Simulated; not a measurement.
# The energy per atom of LaSi (Cmcm)

Aim: the relaxed structure and energy per atom of LaSi (Cmcm), a reference for formation energies.

Calculated with an electronic-structure code; plane-wave PAW DFT, r2SCAN; relaxation of a reference phase for chemical potentials; PAW set soft_1.

**1. The starting structure**

It takes space group Cmcm (No. 63, orthorhombic). The conventional cell has a = 4.605 Å, b = 13.452 Å, c = 6.646 Å, α = 90.00°, β = 90.00°, γ = 90.00°. Nearest to La lie 6 Si at 3.17 to 3.23 Å. Nearest to La lie 8 Si at 3.15 to 3.24 Å. Nearest to Si lie 2 Si at 2.47 to 2.60 Å and 7 La at 3.15 to 3.24 Å. Farther neighbours are not listed.

**2. Reference phase**

Lattice and positions are set free, within the symmetry that the program keeps.

r2scan/input.yaml reads:

```yaml
crystal:
  lattice:
    - [2.3024592, -6.7257935, 0.0]
    - [2.3024592, 6.7257935, 0.0]
    - [0.0, 0.0, 6.6460338]
  atoms:
    - { symbol: La, position: [0.27498456, 0.72501544, 0.25] }
    - { symbol: La, position: [0.72501544, 0.27498456, 0.75] }
    - { symbol: La, position: [0.55148316, 0.44851684, 0.25] }
    - { symbol: La, position: [0.44851684, 0.55148316, 0.75] }
    - { symbol: Si, position: [0.09131635, 0.90868365, 0.93612731] }
    - { symbol: Si, position: [0.90868365, 0.09131635, 0.06387269] }
    - { symbol: Si, position: [0.90868365, 0.09131635, 0.43612731] }
    - { symbol: Si, position: [0.09131635, 0.90868365, 0.56387269] }
basis:
  ecutwfc: 500
  xc_grid: 2
hamiltonian:
  xc: r2scan
  pseudopotentials: { kind: paw, paw: { folder: soft_1 } }
kpoints:
  mp_grid: { grid: [9, 9, 6] }
scf:
  occupations: { method: fermi_dirac, width: 0.05 }
  max_iter: 150
output:
  forces: true
  stress: true
relax:
  f_tol: 0.01
  max_steps: 60
  cell: {}
checkpoint:
  write: "../r2scan.run"
  compress: false
  write_wavefunctions: false
  write_every: 100000
```

Launch:

```console
> dft run input.yaml --threads 4 --pin off --max-ram 6594MiB --backend cpu --events-out ev --progress --plain --runs-dir out
```

Numbers of over 12 decimals in the logs are rounded to 6 here.

What it wrote:

```text
[... repeated set-up lines and file paths are left out, and long positions are rounded to six places ...]
Engine: dft, aarch64-unknown-linux-gnu
Pseudopotentials: kind: paw
Pseudopotential: La, paw, valence charge 11, recommended cutoff 500 eV (meta_gga), soft_1/La.paw
Pseudopotential: Si, paw, valence charge 4, recommended cutoff 500 eV (meta_gga), soft_1/Si.paw
Functional definition: r2SCAN
  parameter k0 = 0.174
  parameter k1 = 0.065
  parameter a1 = 4.9479
  exchange = r2scan_x(k0 = k0, k1 = k1, a1 = a1)
  correlation = r2scan_c
Crystal: 8 atoms, lattice volume = 205.839 Å³
Basis set: ecut = 500 eV, 5225 PW (Γ), exchange–correlation on 108×108×100 points (8 copies of the dense FFT grid, shifted against one another)
Bands: 38, of which v1, the nominal top of the filled ones, is band 30 counted from 1 (29 counted from 0)
Symmetry: 8 space group operations
Space group: Cmcm (ITA 63), of the structure as read, at distance tolerance 5.9e-5 Å
k-points: 100 of 486
Non-local potential: La, projectors of the file, l = 0: 3, l = 1: 2, l = 2: 2, l = 3: 3
Non-local potential: Si, projectors of the file, l = 0: 2, l = 1: 2, l = 2: 1
PAW form: soft (Blöchl's): semilocal exchange-correlation on the pseudo side does not see the compensation charge
PAW frozen core: La, regenerated for the run's functional (the file was generated under x = pbe(κ = 0.804, μ = 0.219515), c = pbe(β = 0.066725))
PAW frozen core: Si, regenerated for the run's functional (the file was generated under x = pbe(κ = 0.804, μ = 0.219515), c = pbe(β = 0.066725))
PAW one-centre angular grid: La, 974 points (default); XC on 160 Gauss nodes
PAW one-centre angular grid: Si, 302 points (default); XC on 160 Gauss nodes
Initial density: superposition of atomic densities (chi_scale 0.1, normalization cell, long waves kept (reshape's long-wave potential 0.02 eV rms))
Initial wavefunctions: pseudopotential atomic-orbital guess
Functional: x = r2scan, c = r2scan; τ floored in thin density (d = 2e-4 eV/Å³)
iter 1 solved again at ethr=2.26e-3 eV; its pass at ethr=3.10e-3 eV (dr2=1.35e0 eV) is discarded
SCF iter   1: F=—  HF=-27621.932601 eV  |F-HF|=—  |Δ(HF+E_count)|=         —  Δρ=2.56e-2  dr2=1.35e0  dr2_τ=2.79e-2  ethr=2.26e-3  ⟨swp⟩=1.0  Hψ=25749  notcnv=0
preconditioner: auto → Kerker (q_TF=auto, 2.222 Å⁻¹)  [metal: Δε(μ)=0.008 eV  Ē_g=11.104 eV  σ=0.050 eV  W_gap=0.04  n_scr=44 (ndim 8)  ℏωp=18.7 eV  f_vac=0.000  D(μ)=5.93/eV (n_scr^D=44)]
SCF iter   2: F=—  HF=-27622.255475 eV  |F-HF|=—  |Δ(HF+E_count)|=   3.23e-1  Δρ=1.59e-2  dr2=5.54e-1  dr2_τ=6.72e-3  ethr=2.25e-3  ⟨swp⟩=4.6  Hψ=7935  notcnv=0
SCF iter   3: F=—  HF=-27622.235068 eV  |F-HF|=—  |Δ(HF+E_count)|=   2.04e-2  Δρ=2.63e-3  dr2=2.31e-2  dr2_τ=6.73e-4  ethr=9.24e-4  ⟨swp⟩=6.4  Hψ=8967  notcnv=0  defer=9
SCF iter   4: F=—  HF=-27622.242714 eV  |F-HF|=—  |Δ(HF+E_count)|=   7.65e-3  Δρ=9.14e-4  dr2=3.59e-3  dr2_τ=9.87e-5  ethr=3.85e-5  ⟨swp⟩=4.6  Hψ=8297  notcnv=0  defer=16
SCF iter   5: F=—  HF=-27622.243922 eV  |F-HF|=—  |Δ(HF+E_count)|=   1.21e-3  Δρ=2.88e-4  dr2=4.29e-4  dr2_τ=2.23e-6  ethr=5.99e-6  ⟨swp⟩=2.1  Hψ=5451  notcnv=0  defer=15
SCF iter   6: F=—  HF=-27622.244090 eV  |F-HF|=—  |Δ(HF+E_count)|=   1.68e-4  Δρ=7.85e-5  dr2=1.89e-5  dr2_τ=3.23e-7  ethr=7.15e-7  ⟨swp⟩=2.6  Hψ=6903  notcnv=0  defer=14
SCF iter   7: F=—  HF=-27622.244007 eV  |F-HF|=—  |Δ(HF+E_count)|=   8.23e-5  Δρ=2.58e-5  dr2=3.61e-6  dr2_τ=7.27e-8  ethr=3.14e-8  ⟨swp⟩=2.3  Hψ=6754  notcnv=0  defer=14
SCF iter   8: F=—  HF=-27622.244008 eV  |F-HF|=—  |Δ(HF+E_count)|=   1.02e-6  Δρ=8.98e-6  dr2=2.74e-7  dr2_τ=3.09e-9  ethr=6.02e-9  ⟨swp⟩=2.2  Hψ=6472  notcnv=0  defer=14
SCF iter   9: F=-27622.244009 eV  HF=-27622.244009 eV  |F-HF|=5.44e-9  |Δ(HF+E_count)|=   1.99e-7  Δρ=2.40e-6  dr2=2.31e-8  dr2_τ=2.83e-10  ethr=1.67e-10  ⟨swp⟩=5.0  Hψ=14286  notcnv=0
SCF 1 converged in 9 iterations: F = -27622.244009 eV  dr2 = 2.31e-8
  greatest PAW one-centre occupation: 0.965 electrons in one spin orbital (limit 2), on the La atom at site 3 (counted from 0), in its partial waves of l = 0
relax step   1: F+E_penalty+E_count = -27622.24400855 eV  Δ(F+E_penalty+E_count) = +0.000e0 eV  max|allowed force component| = 2.119e-2 eV/Å  Δτ_max = 0.0000 Å  P = +0.119 GPa  Ω = 205.839 Å³  (9 SCF iters, dr2 threshold 1.00e-7 eV, accepted)
[... the SCF cycles and remarks between the steps are left out from here to the last step ...]
relax step   2: F+E_penalty+E_count = -27622.24409022 eV  Δ(F+E_penalty+E_count) = -8.167e-5 eV  max|allowed force component| = 2.312e-2 eV/Å  Δτ_max = 0.0054 Å  P = -0.120 GPa  Ω = 206.531 Å³  energy of the carried Pulay correction = -8.211e-5 eV  (5 SCF iters, dr2 threshold 1.32e-7 eV, accepted)
relax step   3: F+E_penalty+E_count = -27622.24441023 eV  Δ(F+E_penalty+E_count) = -3.200e-4 eV  max|allowed force component| = 7.721e-3 eV/Å  Δτ_max = 0.0016 Å  P = -0.006 GPa  Ω = 206.194 Å³  energy of the carried Pulay correction = -4.218e-5 eV  (5 SCF iters, dr2 threshold 5.64e-8 eV, accepted)
Initial wavefunctions: pseudopotential atomic-orbital guess (no wavefunctions were taken with the density)
iter 1 solved again at ethr=1.56e-6 eV; its pass at ethr=3.10e-3 eV (dr2=9.37e-4 eV) is discarded
SCF iter   1: F=—  HF=-27622.244550 eV  |F-HF|=—  |Δ(HF+E_count)|=         —  Δρ=3.73e-6  dr2=2.04e-8  dr2_τ=3.70e-9  ethr=1.56e-6  ⟨swp⟩=3.1  Hψ=31722  notcnv=0
eigensolver tolerance schedule: the retry pair's looser diagonalisation over-reported the residual by 45977.49 of it (diagonalisation noise at an unbounded share of the residual, at the tolerance the schedule requests for it); [...]
SCF iter   2: F=—  HF=-27622.244455 eV  |F-HF|=—  |Δ(HF+E_count)|=   9.50e-5  Δρ=2.02e-6  dr2=8.17e-9  dr2_τ=5.59e-10  ethr=3.40e-11  ⟨swp⟩=3.9  Hψ=10854  notcnv=0
SCF iter   3: F=—  HF=-27622.244455 eV  |F-HF|=—  |Δ(HF+E_count)|=   1.40e-8  Δρ=1.21e-6  dr2=3.90e-9  dr2_τ=1.13e-10  ethr=1.36e-11  ⟨swp⟩=1.5  Hψ=4639  notcnv=0
SCF iter   4: F=—  HF=-27622.244455 eV  |F-HF|=—  |Δ(HF+E_count)|=   4.83e-9  Δρ=3.29e-7  dr2=2.28e-10  dr2_τ=1.26e-11  ethr=6.51e-12  ⟨swp⟩=2.0  Hψ=6419  notcnv=0
SCF iter   5: F=-27622.244455 eV  HF=-27622.244455 eV  |F-HF|=2.91e-11  |Δ(HF+E_count)|=  3.97e-10  Δρ=6.89e-8  dr2=1.61e-11  dr2_τ=3.29e-13  ethr=1.00e-12  ⟨swp⟩=5.0  Hψ=14272  notcnv=0
SCF 4 converged in 5 iterations: F = -27622.244455 eV  dr2 = 1.61e-11
relax step   4: F+E_penalty+E_count = -27622.24445537 eV  Δ(F+E_penalty+E_count) = -4.514e-5 eV  max|allowed force component| = 7.708e-3 eV/Å  Δτ_max = 0.0000 Å  P = -0.006 GPa  Ω = 206.194 Å³  stress off target by 2.15e-2 GPa  SCF on the basis re-selected at this cell (its energy is not comparable with the rows above)  (5 SCF iters)
basis re-selected at this cell: Δ(F+E_penalty+E_count) = -4.514e-5 eV, ΔP = -0.000 GPa vs the last step (what re-selecting the basis moved, of the pressure what is left beyond the Pulay correction that the steps carried, after the strain that the cell walked [...]
SCF converged after 5 iterations
Free energy (F): -27622.244455 eV
Harris-Foulkes:  -27622.244455 eV  (|F-HF|=2.91e-11)
Internal energy: -27622.196877 eV  (E = F + TS)
E sigma→0 (E₀):  -27622.220666 eV
Entropy (-TS):   -0.047579 eV (-5.947 meV/atom)
Fermi energy:    10.685188 eV
--- Per-component energies (eV) ---
  E_band       = -138.541964
  E_kinetic    = 906.040566
  E_local      = -1290.690150  (includes V_loc(G=0)·N_el)
  E_nonlocal   = 429.628323
  E_hartree    = 452.668513
  E_xc         = -751.540170
  E_vxc        = -833.149615  (∫ρ·V_xc dr)
  E_paw        = -23825.931332  (= ΣΔE_a)
  E_vpaw       = -294.848093  (= ΣTr[D̂ρ^β])
  E_aug_tail   = 0.000059  (compensation charges beyond the density's cutoff)
  E_vtau       = 39.139905  (kinetic-family band-sum trace: ∫τ·v_τ [+ j·A + Jᵃ·Aᵃ] dr)
  E_ewald      = -3542.339845
  E_core_change = -0.032840  (= ΣΔE_core)
  E_smearing   = -0.047579  (= −TS)
  E_closure    = 0.000000  (closes the sum)
  Σ components = -27622.244455   (vs F -27622.244455, Δ=0.00e0)
--- Forces (eV/Å), atoms counted from 1 ---
  atom   1  La    -0.00000000    -0.00003191     0.00000000
  atom   2  La     0.00000000     0.00003191     0.00000000
  atom   3  La     0.00000000    -0.00073163     0.00000000
  atom   4  La    -0.00000000     0.00073163     0.00000000
  atom   5  Si    -0.00000000     0.00485167     0.00770789
  atom   6  Si     0.00000000    -0.00485167    -0.00770789
  atom   7  Si     0.00000000    -0.00485167     0.00770789
  atom   8  Si    -0.00000000     0.00485167    -0.00770789
  max |Σ_I F_I| component: 1.73e-18 eV/Å
--- Stress (GPa, compression-positive) ---
       -0.011085       0.000000      -0.000000
        0.000000      -0.021476      -0.000000
       -0.000000      -0.000000       0.015182
  P = ⅓ Tr σ = -0.0058 GPa (-0.058 kbar)
--- Relaxed structure (3 steps of the walk, 3 accepted, 1 SCFs on fresh bases) ---
  F+E_penalty+E_count = -27622.24445537 eV   max|allowed force component| = 7.708e-3 eV/Å   (the final SCF, on the basis selected at the relaxed cell)
  cell:  # Å, volume = 206.1944 Å³
    - [2.305238, -6.720142, 0.0]
    - [2.305238, 6.720142, 0.0]
    - [0.0, 0.0, 6.655071]
  atoms:
    - { symbol: La, position: [0.275340, 0.724660, 0.25] }
    - { symbol: La, position: [0.724660, 0.275340, 0.75] }
    - { symbol: La, position: [0.551485, 0.448515, 0.25] }
    - { symbol: La, position: [0.448515, 0.551485, 0.75] }
    - { symbol: Si, position: [0.091270, 0.908730, 0.936089] }
    - { symbol: Si, position: [0.908730, 0.091270, 0.063911] }
    - { symbol: Si, position: [0.908730, 0.091270, 0.436089] }
    - { symbol: Si, position: [0.091270, 0.908730, 0.563911] }
```

Elapsed: 1.9 min, on 4 threads of Arm Neoverse V1, shared host; peak memory 1.3 GiB.

Step by step:

```
step  energy less that of the first step (eV)  largest force component (eV/Å)  pressure (GPa)  volume (Å³)
   1                                   0.0000                          0.0212            0.12       205.84
   2                                  -0.0001                          0.0231           -0.12       206.53
   3                                  -0.0004                          0.0077           -0.01       206.19
  4*                                  -0.0004                          0.0077           -0.01       206.19
```

Relaxation steps marked * repeat the geometry before them on a plane-wave basis chosen anew for their cell, so energy and pressure can jump there.

The run keeps the 8 symmetry operations that it works with, so distortions that break them were not tested.

```
conventional cell, symmetrised  before   after  change
                         a (Å)   4.605   4.610  +0.1 %
                         b (Å)  13.452  13.440  -0.1 %
                         c (Å)   6.646   6.655  +0.1 %
              volume (Å³/atom)   25.73   25.77  +0.2 %
```

The relaxed structure:

```xyz
8
Lattice="2.3052 -6.7201 0.0000 2.3052 6.7201 0.0000 0.0000 0.0000 6.6551" Properties=species:S:1:pos:R:3 pbc="T T T"
La    2.3052    3.0195    1.6638
La    2.3052   -3.0195    4.9913
La    2.3052   -0.6920    1.6638
La    2.3052    0.6920    4.9913
Si    2.3052    5.4934    6.2297
Si    2.3052   -5.4934    0.4253
Si    2.3052   -5.4934    2.9022
Si    2.3052    5.4934    3.7529
```

This step gave:

* energy per atom on the program's zero: -3452.7776 eV

The cell grew by 0.2 % in volume.

**3. Results**

```
formation energy from La (dhcp) and Si (diamond) : -0.809 eV/atom
volume per atom, start and end                   : 25.73 and 25.77 Å³
cell vectors at the end, lengths                 : 7.105, 7.105, 6.655 Å
```

The cell grew by 0.2 % in volume. The energy per atom is on the program's own zero and has a meaning only in differences between runs alike.

[Logs are printed without paths, hosts, clocks, repeated set-up lines and the standing remarks that a program may print on its own settings, such as how far it seeks lower states.]

[Elemental Th, Pa, Ac and Ra were run at their measured lattice, without relaxation.]

[Hosts, paths, dates, database ids (printed as entryN), source tags and the programs' standing remarks are cut or masked in the printed files.]
